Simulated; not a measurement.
# Charge state −1 of B_Ca in CaO (Fm-3m), part 2 of 2

One charge state (−1) of a substitutional impurity in CaO (Fm-3m), run in a cell of 54 host atoms with 1 Ca taken out and 1 B put in.

Plane-wave PAW DFT, r2SCAN; relaxation and single points of a defect supercell at fixed charge in a uniform background.

So far. Step 2 (Geometry, r2SCAN): Among the atoms that came to bonding distance: O46–B51 1.30 Å (from 2.40).

### 3. Single point

Level of this step: plane-wave PAW DFT, r2SCAN; single point of a charged defect supercell on the structure relaxed with r2SCAN; PAW set soft_1.

Defect states can disperse in a cell of this size, so the energy is taken again at a 2×2×2 shifted mesh, on the relaxed structure. This run also reports how far each state near the gap is spread.

The sampling is now a 2×2×2 shifted mesh.

The input, qm1.point/input.yaml:

```yaml
crystal:
  checkpoint: "../qm1.relax.run"
  host: checkpoint
total_charge: -1
basis:
  ecutwfc: 500
  xc_grid: 2
hamiltonian:
  xc: r2scan
  pseudopotentials: { kind: paw, paw: { folder: soft_1 } }
kpoints:
  mp_grid: { grid: [2, 2, 2], shift: [0.5, 0.5, 0.5] }
scf:
  occupations: { method: fermi_dirac, width: 0.01 }
  max_iter: 80
output:
  forces: true
  eigenvalues: true
  charged_corrections:
    epsilon: 3.85
    static_epsilon: 16.67
    defect_position: [0.666667, 0.666667, 0.333333]
  eigenstates: { localisation: true }
  populations: true
  band_densities: [{ bands: [v1, v1] }, { bands: [c1, c1] }]
  write_density: true
  write_potential: true
  volumetric_format: npy
  elf: true
checkpoint:
  read: "../qm1.relax.run"
  write: "../qm1.point.run"
  compress: false
  write_wavefunctions: false
  write_every: 100000
```

Run with:

```
$ dft run input.yaml --threads 4 --pin off --max-ram 7536MiB --backend cpu --events-out ev --progress --plain --runs-dir out
```

Numbers of over 12 decimals in the logs are rounded to 6 here.

The log of the run:

```text
[...]
crystal.checkpoint: the structure is that of <dir>, a `relax` run, at its step 14: its result, under r2scan at a charge of -1 e; 54 atoms read, 0 with a starting moment; crystal.structure_sha256 for this input is
[...]
Crystal: 54 atoms, lattice volume = 744.345 Å³
Basis set: ecut = 500 eV, 18883 PW (Γ), exchange–correlation on 150×150×150 points (8 copies of the dense FFT grid, shifted against one another)
Bands: 267, of which v1, the nominal top of the filled ones, is band 213 counted from 1 (212 counted from 0)
Symmetry: 1 space group operations
[...]
k-points: 4 of 8 (time reversal used)
[...]
SCF iter   6: F=-62958.754743 eV  HF=-62958.754743 eV  |F-HF|=3.94e-9  |Δ(HF+E_count)|=   2.04e-7  Δρ=2.56e-6  dr2=3.07e-8  dr2_τ=4.31e-9  ethr=2.35e-11  ⟨swp⟩=25.0  Hψ=9123  notcnv=0
SCF 1 converged in 6 iterations: F = -62958.754743 eV  dr2 = 3.07e-8
[...]
SCF converged after 6 iterations
Free energy (F): -62958.754743 eV
[...]
Internal energy: -62958.754743 eV  (E = F + TS)
E sigma→0 (E₀):  -62958.754743 eV
Fermi energy:    10.263485 eV
[...]
--- Forces (eV/Å), atoms counted from 1 ---
  atom   1  Ca    -0.00339503    -0.00301893     0.00253991
  atom   2  O     -0.00614988     0.00065188    -0.00039603
  [... 18 atoms left out ...]
  atom  21  Ca    -0.00265904    -0.01834691    -0.00377790
  [... 6 atoms left out ...]
  atom  28  O      0.00487227    -0.01708029    -0.01137843
  [... 3 atoms left out ...]
  atom  32  O      0.00390682     0.01389610     0.00434565
  atom  33  Ca    -0.00259069    -0.01323640    -0.00914942
  atom  34  O      0.00326960    -0.00346910     0.00574159
  [... 9 atoms left out ...]
  atom  44  O     -0.01145229    -0.01589466     0.00446816
  [... 1 atom left out ...]
  atom  46  O      0.01534753     0.05376004     0.01883025
  [... 2 atoms left out ...]
  atom  49  Ca    -0.00893969    -0.01159935    -0.00114500
  atom  50  O      0.00582276    -0.00266682     0.00342425
  atom  51  B      0.00028495     0.01045550     0.00470746
  [... 3 atoms left out ...]
  max |Σ_I F_I| component: 2.66e-2 eV/Å
--- Charged-cell corrections in eV (Makov–Payne, q = -1.000 e, ε = 3.850 of the electrons, 16.670 with the ions) ---
[...]
E_corr1          = +0.595995  (monopole, q²α_M/2εL)
  F Makov-Payne    = n/a  (the rows are of the electrons' constant alone; dft place-levels tells what screens the charge)
[...]
--- Band table (eV) ---
[...]
[... further k-points left out ...]
--- Löwdin populations: 54 sites ---
  site symbol       q [e]
     0     Ca      8.3353
     1      O      7.3712
  [... 18 atoms left out ...]
    20     Ca      8.3328
  [... 6 atoms left out ...]
    27      O      7.3366
  [... 3 atoms left out ...]
    31      O      7.3719
    32     Ca      8.3328
    33      O      7.3375
  [... 9 atoms left out ...]
    43      O      7.3366
  [... 1 atom left out ...]
    45      O      6.7187
  [... 2 atoms left out ...]
    48     Ca      8.3328
    49      O      7.3376
    50      B      3.1646
  [... 3 atoms left out ...]
  spilling = 0.018468 (of n_electrons = 426.000000)
--- Band densities, each state counted as filled ---
  window                                       electrons  max residual (eV)  cut levels
  bands: [v1, v1]                               2.000000             3.3e-9           0
  bands: [c1, c1]                               2.000000             4.3e-4           0
```

It took 99 s on 4 threads of Arm Neoverse V1, shared host; peak memory 4.7 GiB.

The column dr2 measures how far the density is from self-consistency, as an energy; F and HF (Harris–Foulkes) agree once it is small.

Under r2SCAN at a 2×2×2 shifted mesh the largest force component on this structure is 0.05 eV/Å.

From eigenstates.tsv, first k-point; energies on the run's zero. The participation number counts the atoms that a state is spread over, of 54; bands count from 0.

```csv
spin,band,energy (eV),occupation,participation,largest share on,share
both,207,6.934,2.00,13.8,O32,0.22
both,208,7.046,2.00,11.7,O32,0.21
both,209,7.048,2.00,10.2,O28,0.14
both,210,7.158,2.00,14.8,O32,0.19
both,211,7.269,2.00,11.1,O50,0.14
both,212,8.924,2.00,3.6,B51,0.49
both,213,11.758,0.00,25.3,B51,0.14
both,214,11.790,0.00,25.2,B51,0.14
both,215,11.917,0.00,37.0,Ca3,0.04
both,216,12.143,0.00,30.4,B51,0.12
both,217,12.212,0.00,32.4,B51,0.11
```

Under r2SCAN at the first k-point of a 2×2×2 shifted mesh, the highest filled state is spread over 4 of 54 atoms, and the lowest empty one, 2.83 eV above it, is spread over 25 of 54 atoms.

Valence electrons by atom (Löwdin), nearest atoms first, with the excess over far atoms of the same element, which can also hold differences between inequivalent host sites (the log counts sites from 0):

```csv
atom,distance from the centre (Å),electrons,excess
B51,0.98,3.165,-
O46,2.28,6.719,-0.652
O32,2.59,7.372,0.001
O28,2.64,7.337,-0.034
O34,2.65,7.338,-0.033
O44,2.65,7.337,-0.034
O50,2.65,7.338,-0.033
Ca33,3.28,8.333,-0.004
```

Smooth density of the highest filled band in the ac plane at fractional y = 0.667, through the centre, with atoms of Ca within 0.45 Å of it.

Ten steps, logarithmic in the rise over the least value, from '_' (0.00 Å⁻³) to '@' (0.42 Å⁻³), each cell a mean:
```
__________________________________________________________
__________________________________________________________
__________________________________________________________
__________________________________________________________
__________________________________________________________
__________________________________________________________
__________________________________________________________
__________________________________________________________
__________________________________________________________
__________________________________________________________
________________________________..........________________
______________________________..::--==----....____________
______________________________::==++****++--::..__________
______________________________::==**%%%%%%**==::..________
______________________________..--**%%@@@@%%**==::..______
________________________________::==##%%@@@@%%**==::______
________________________________..--++**%%%%%%**==::..____
__________________________________..::==++****++==::______
______________________________________..::--==----..______
__________________________________________........________
__________________________________________________________
__________________________________________________________
__________________________________________________________
__________________________________________________________
```
Columns run along a (10.2 Å), rows up along c (10.2 Å). Atoms in or near the plane, at fractional coordinates: Ca at (0.99, 0.01), Ca at (0.01, 0.32), Ca at (0.00, 0.67), Ca at (0.33, 0.00), Ca at (0.34, 0.33), Ca at (0.34, 0.66), Ca at (0.67, 0.01), Ca at (0.65, 0.67).

Smooth density of the lowest empty band in the ac plane at fractional y = 0.667, through the centre, with atoms of Ca within 0.45 Å of it.

Ten steps, logarithmic in the rise over the least value, from '_' (0.000 Å⁻³) to '@' (0.053 Å⁻³), each cell a mean:
```
++++++==------==++******++--------==++++++++==--------==++
++++==----------==++++++++==----------==++++==--::::::--==
--==--::::::--------========--------------==----::::::::--
------::::::::----------------========----------------::::
--------::::::::------::::------==++++==------------------
==--------------======--::::----==**##**++==--------======
++++==------====++++++==::::----==++####**==--------==++++
**++++--------++++++++++==------==********++==------==++++
**++++==--::----==++++++++========++********++==----==++**
++++++==--::::::--==++============++******++++====----==++
--====------::::----====::----====++++**++====------------
------------::::--------::::::--==++******++==------------
------------------------::....::--++**%%%%##**==----======
==------------========--::::..__::==**%%@@@@%%**++====++++
**++====------++++++++==--::..____::--**%%@@@@%%**++++****
******++------==++++++==--::..______....++%%%%%%##********
**####**==------==++++++++--::..________..++**##****++****
**++****++==------==++++++==--::..______..::==++++++++++++
============--------------------::..______..::--==========
--------------------::::::--------::::..______..::--======
--::::------====------::::::::----==--::..........::--====
==--::::----==++++====----::::----++====--::::::::::--==++
++==--::::--==++**++++==----::----++++++====--------====++
++++++--------++++****++==--::::--++++++++++==------==++++
```
Columns run along a (10.2 Å), rows up along c (10.2 Å). Atoms in or near the plane, at fractional coordinates: Ca at (0.99, 0.01), Ca at (0.01, 0.32), Ca at (0.00, 0.67), Ca at (0.33, 0.00), Ca at (0.34, 0.33), Ca at (0.34, 0.66), Ca at (0.67, 0.01), Ca at (0.65, 0.67).

Electrostatic potential energy in the ac plane at fractional y = 0.667, through the centre, with atoms of Ca within 0.45 Å of it. With pseudopotentials it is smooth inside the atoms' cores, unlike the true potential.

Ten even steps from '0' (-58 eV) to '9' (14 eV), each cell a mean:
```
01589998510168999851037899862
55689999864468999986567899987
88889999988888999999888999999
99999999999999999999999999999
99999999999999998889999999989
78999988778999987656899998766
36899986324789987311589998631
02689987200379998400158999730
00489998510158999741147999862
54589999863358999986568999987
88889999988778999998888999999
99999999999999999999999999999
99999999899999999999999999999
88999987667899999998789999877
36899987323689999998668998753
01689997300268999999878999740
00379998620048999999999999873
43478999875468999999999999987
87789999998888999999999999999
99999999999999999999999999999
99999998899999998889999999888
78999987678999998656899998766
36899986224799997411479998621
02689986100379998510048998720
```
Columns run along a (10.2 Å; values clipped at the 3rd and 97th percentile), rows up along c (10.2 Å). Atoms in or near the plane, at fractional coordinates: Ca at (0.99, 0.01), Ca at (0.01, 0.32), Ca at (0.00, 0.67), Ca at (0.33, 0.00), Ca at (0.34, 0.33), Ca at (0.34, 0.66), Ca at (0.67, 0.01), Ca at (0.65, 0.67).

From the caveats of place-levels on the r2SCAN run of this state at a 2×2×2 shifted mesh, each cut to its opening words:

- charge −1: its alignment with the host at atomic sites is doubtful: the cell is too small to show whether the defect's potential has decayed: take a larger one

### 4. What came out

```
charge                                                                 : −1
total moment                                                           : none, the run has no spin polarisation
energy gained in the first finished relaxation of this state as set up : 2.97 eV, from the randomly displaced start
largest displacement from the ideal sites                              : 0.97 Å
neighbours of B51                                                      : O 1.30, O 2.82, O 2.82, O 2.82, O 2.82, Ca 2.89, Ca 2.89, Ca 2.89, Ca 2.89 Å
move of B51 off its site                                               : 0.97 Å
highest filled state at the first k-point                              : spread over 4 of 54 atoms
lowest empty state at the first k-point                                : 2.83 eV above it, spread over 25 of 54 atoms
```

What this shows: At charge −1 the cell relaxes by 2.97 eV from its start (a figure that depends in part on that start) in its first finished relaxation; after the last one (r2SCAN) atoms stand up to 0.97 Å from the ideal sites; at the first k-point the highest filled state is spread over 4 of 54 atoms and the lowest empty one lies 2.83 eV above it. place-levels (r2SCAN) holds charge −1 at 0 μB, and puts (0/−1) at 3.60 eV (no change of the lowest state) above the valence top, with a gap of 4.20 eV. The energy fell by 2.974 eV from the randomly displaced start; against the sites as typed, B51 ends farthest off, by 0.97 Å, once the mean shift is taken out. B51 ends 0.98 Å from where it was put, so the defect's name tells the start alone. Against a neutral run at the same places, place-levels reads the difference in charge as narrow (1.09 Å where it is widest against the cell, wide from 1.44 Å); the carrier so read can be that of either run. Keep in mind: r2SCAN makes the gap too small and tends to spread out bound carriers.

[Logs are printed without paths, hosts, clocks, repeated set-up lines and the standing remarks that a program may print on its own settings, such as how far it seeks lower states.]

[Hosts, paths, dates, database ids (printed as entryN), source tags and the programs' standing remarks are cut or masked in the printed files.]

[A defect's name tells the site on which it was built; relaxed atoms can leave that site.]

[For some hosts the program warned that the k-mesh of the response run may be too coarse for force constants and the static dielectric constant; such warnings are not shown here.]
